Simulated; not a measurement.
# Lattice dynamics of CsH (Pm-3m), part 2 of 3

Wanted: phonon frequencies of CsH (Pm-3m) and what follows from them.

DFT LDA, scalar-relativistic, plane waves, PAW.

So far. Step 4 (Relaxing to small forces for the phonons): The forces vanish by symmetry and the pressure is -0.005 GPa, within the tolerances set. The cell now holds 24.09 Å³/atom. The relaxed cell has a = 3.639 Å (conventional setting).

## (5) Zone-centre response

The zone centre comes first: it holds the modes that light can see, as far as symmetry allows. The response to a homogeneous field gives the Born charges and the dielectric tensor, and its change with displacement the Raman tensors.

File input.yaml:

```yaml
crystal:
  lattice:
    - [3.6386772484, 0.0, 0.0]
    - [0.0, 3.6386772484, 0.0]
    - [0.0, 0.0, 3.6386772484]
  atoms:
    - { symbol: Cs, position: [0.0, 0.0, 0.0] }
    - { symbol: H, position: [0.5, 0.5, 0.5] }
kpoints:
  mp_grid: { grid: [8, 8, 8] }
hamiltonian:
  xc: lda
scf:
  occupations: { method: fixed }
output:
  eigenvalues: true
phonons:
  method: dfpt
  dielectric: true
  rigid_motions: translations
  raman: true
```

Launch:

```
$ dft run input.yaml --threads 4 --pin off --max-ram 7168MiB --backend cpu --events-out ev --progress --plain --runs-dir out
```

Numbers of over 12 decimals in the logs are rounded to 6 here.

Log:

```text
[...]
Crystal: 2 atoms, lattice volume = 48.176 Å³
Basis set: ecut = 420 eV, 925 PW (Γ), exchange–correlation on 50×50×50 points (8 copies of the dense FFT grid, shifted against one another)
Bands: 9, of which v1, the nominal top of the filled ones, is band 5 counted from 1 (4 counted from 0)
Symmetry: 48 space group operations
k-points: 75 of 512 (irreducible under 8 space group operations, time reversal used)
[...]
SCF iter   1: F=—  HF=-5520.975999 eV  |F-HF|=—  |Δ(HF+E_count)|=         —  Δρ=9.05e-3  dr2=4.71e-2  ethr=1.77e-3  ⟨swp⟩=4.8  Hψ=4398  notcnv=0  defer=133
[...]
SCF iter   7: F=-5520.958441 eV  HF=-5520.958441 eV  |F-HF|=2.73e-12  |Δ(HF+E_count)|=  2.07e-10  Δρ=6.80e-8  dr2=1.16e-12  ethr=1.00e-12  ⟨swp⟩=7.5  Hψ=4348  notcnv=0
SCF 1 converged in 7 iterations: F = -5520.958441 eV  dr2 = 1.16e-12
[...]
DFPT response loops at Γ: preconditioner auto → none (the input reference at scf.mixing.eps_inf says where Resta's filter doesn't serve); β = 0.50; Broyden in place of MSR1
── the response to a field inside a basis, on 10×10×10 k-points: an SCF that follows is theirs, and a resumed run solves both again ──
Bands: 6, of which v1, the nominal top of the filled ones, is band 5 counted from 1 (4 counted from 0)
k-points: 35
[...]
Eigensolver: Dense (35 Hₖ)
SCF iter   1: F=—  HF=-5520.958482 eV  |F-HF|=—  |Δ(HF+E_count)|=         —  Δρ=1.52e-4  dr2=1.80e-6  ethr=1.00e-1
[...]
SCF iter   4: F=-5520.958483 eV  HF=-5520.958483 eV  |F-HF|=8.19e-12  |Δ(HF+E_count)|=   1.34e-9  Δρ=3.31e-7  dr2=3.64e-11  ethr=1.04e-10
SCF 1 converged in 4 iterations: F = -5520.958483 eV  dr2 = 3.64e-11
[...]
WARN: field response: ε∞ stands inside a basis, on 10×10×10 points; the force constants stand on the 8×8×8 k-mesh, whose period is 13.39 times the interband length at k = (-0.5000, -0.5000, -0.5000), direct gap 2.420 eV, under 14: take them and everything formed from them as unconverged, and compare with a denser kpoints.mp_grid
SCF converged after 7 iterations
Free energy (F): -5520.958441 eV
[...]
Internal energy: -5520.958441 eV  (E = F + TS)
E sigma→0 (E₀):  -5520.958441 eV
Fermi energy:    5.324753 eV
[...]
--- Band table (eV; the first three rows and the last of 75) ---
[...]
--- Phonons (Γ-DFPT): 2 representative perturbations + reference, on 75 of 512 k-points (Σ response iterations 6) ---
  k mesh reduced under 8 symmetry operations, with k and −k counted as one. Each operation leaves every solved perturbation unchanged. A smaller set is not considered because the run solves the response to a homogeneous field
  ASR residual: 2.410e-5 → 0.000e0 eV/Å²; symmetrization residual: 1.908e-7 eV/Å²
  ASR residual per site (eV/Å²): 1.36e-5 2.41e-5
  Γ frequencies (cm⁻¹): 0.00 0.00 0.00 416.03 416.03 416.03
  ε∞ (high-frequency dielectric tensor):
        4.201827     0.000000     0.000000
        0.000000     4.201827     0.000000
        0.000000     0.000000     4.201827
  ε⁰ (static dielectric tensor: ions relaxed, cell fixed):
       12.206539    -0.000000     0.000000
       -0.000000    12.206539     0.000000
        0.000000     0.000000    12.206539
  ε⁰ − ε∞ (ionic part):
        8.004712    -0.000000     0.000000
       -0.000000     8.004712     0.000000
        0.000000     0.000000     8.004712
  softest optical mode at Γ: 416.03 cm⁻¹; the repairs (sum rule, projections) moved no ω² at Γ by more than (2.61 cm⁻¹)²
  Born effective charges Z* (e; rows j = field, columns β = displacement):
    site 0:
         1.16491   -0.00000    0.00000
        -0.00000    1.16491   -0.00000
         0.00000    0.00000    1.16491
    site 1:
        -1.16491    0.00000    0.00000
         0.00000   -1.16491    0.00000
         0.00000   -0.00000   -1.16491
  Z* charge neutrality: 5.213e-5 e pre-enforcement
  solved inside a basis spanned on kpoints, on 10×10×10 k-points transformed towards the longest dipole: ε∞ is read to err by 1.0e-2, Z* by 9.4e-3 e (field_mesh: kpoints solves on kpoints); Z* is corrected for what the basis lacks
  Raman tensors (in the event stream and the table raman_tensors.tsv): an entry may err by 7.0e-4 Å², one of the second-order susceptibility by 1.6e-19 pm/V (basis, points and sum rule); their sum over the sites missed zero by 2.329e-21 Å² ahead of its enforcement
  optical modes at Γ without the LO–TO term, one row a degenerate level:
      ω (cm⁻¹)  modes    IR ((D/Å)²/amu)  static Raman (Å⁴/amu)  depolarisation
        416.03      3            93.8835                 0.0000               —
  optical modes at Γ + LO–TO along q̂ = [1.0000, 0.0000, 0.0000]:
      ω (cm⁻¹)  modes    IR ((D/Å)²/amu)  static Raman (Å⁴/amu)  depolarisation
        416.03      2            62.5890                 0.0000               —
        709.09      1            31.2945                 0.0000               —
  optical modes at Γ + LO–TO along q̂ = [0.0000, 1.0000, 0.0000]:
      ω (cm⁻¹)  modes    IR ((D/Å)²/amu)  static Raman (Å⁴/amu)  depolarisation
        416.03      2            62.5890                 0.0000               —
        709.09      1            31.2945                 0.0000               —
  optical modes at Γ + LO–TO along q̂ = [0.0000, 0.0000, 1.0000]:
      ω (cm⁻¹)  modes    IR ((D/Å)²/amu)  static Raman (Å⁴/amu)  depolarisation
        416.03      2            62.5890                 0.0000               —
        709.09      1            31.2945                 0.0000               —
```

The job ended after 22 s (4 threads of Arm Neoverse V1, shared host; peak memory 0.53 GiB).

The column dr2 measures how far the density is from self-consistency, as an energy; F and HF (Harris–Foulkes) agree once it is small.

This step gave:

| Item | Value |
| --- | --- |
| sum-rule residual before enforcement | 2.41e-5 eV/Å² |
| miss of the charge sum rule | 5.21e-5 e |
| estimated error of the dielectric tensor | 0.01013 |
| estimated error of the Born charges | 0.009376 e |
| point group | m-3m |
| highest optical mode at the zone centre (no LO-TO term) | 416.0 cm⁻¹ |
| lowest optical zone-centre mode | 416.0 cm⁻¹ |
| mean high-frequency dielectric constant | 4.202 |
| largest Born charge (third of the trace) | 1.165 e |
| mean static dielectric constant | 12.21 |
| top of the zone-centre spectrum with the field | 709.1 cm⁻¹ |

Without the LO-TO term. Patterns of degenerate modes are one choice out of their space. The modes at Γ (shares of kinetic energy by element, %):

```
mode  frequency (cm⁻¹)  symmetry  Cs %  H %
   1               0.0  acoustic    99    1
   2               0.0  acoustic    99    1
   3               0.0  acoustic    99    1
   4             416.0       T1u     1   99
   5             416.0       T1u     1   99
   6             416.0       T1u     1   99
```

Displacements in mode 6 (416.0 cm⁻¹), the largest set to 1:
```
Cs1  0.00  0.00 -0.01
H2   0.00  0.06  1.00
```

Optical modes at the zone centre, without and with the macroscopic field of the longitudinal modes; each column is sorted by frequency, so a row need not hold one and the same mode. Modes with and without the field, by row:

```
rank among optical modes  no field (cm⁻¹)  q along (1, 0, 0) (cm⁻¹)
                       1              416                       416
                       2              416                       416
                       3              416                     709.1
```

Born charge (rows field, columns displacement) (e), principal values of the symmetric part by kind of site:

```
atom  atoms with these values    low  middle   high   mean
 Cs1                        1   1.16    1.16   1.16   1.16
  H2                        1  -1.16   -1.16  -1.16  -1.16
```

In full for H2:

```
-1.16  0.00  0.00
 0.00 -1.16  0.00
 0.00  0.00 -1.16
```

High-frequency dielectric tensor:

```
4.20 0.00 0.00
0.00 4.20 0.00
0.00 0.00 4.20
```

Static dielectric tensor (ions relaxed, fixed cell):

```
12.21  0.00  0.00
 0.00 12.21  0.00
 0.00  0.00 12.21
```

Transverse modes. Infrared lines, with heights relative to the strongest:

```
position (cm⁻¹)  label  relative intensity
            416    T1u                 100
```

Before it was imposed, the acoustic sum rule was missed by 2.4e-5 eV/Å² and the charge sum rule by 5.2e-5 e. Small misses are needed for a sound result but don't prove that mesh and cutoff are converged. The lowest optical mode is real, 416 cm⁻¹.

The log warns of the k mesh: “the force constants stand on the 8×8×8 k-mesh, whose period is 13.39 times the interband length at k = (-0.5000, -0.5000, -0.5000), direct gap 2.420 eV, under 14: take them and everything formed from them as unconverged”.

[end of part 2 of 3]

[Logs are printed without paths, hosts, clocks, repeated set-up lines and the standing remarks that a program may print on its own settings, such as how far it seeks lower states.]

[Hosts, paths, dates, database ids (printed as entryN), source tags and the programs' standing remarks are cut or masked in the printed files.]
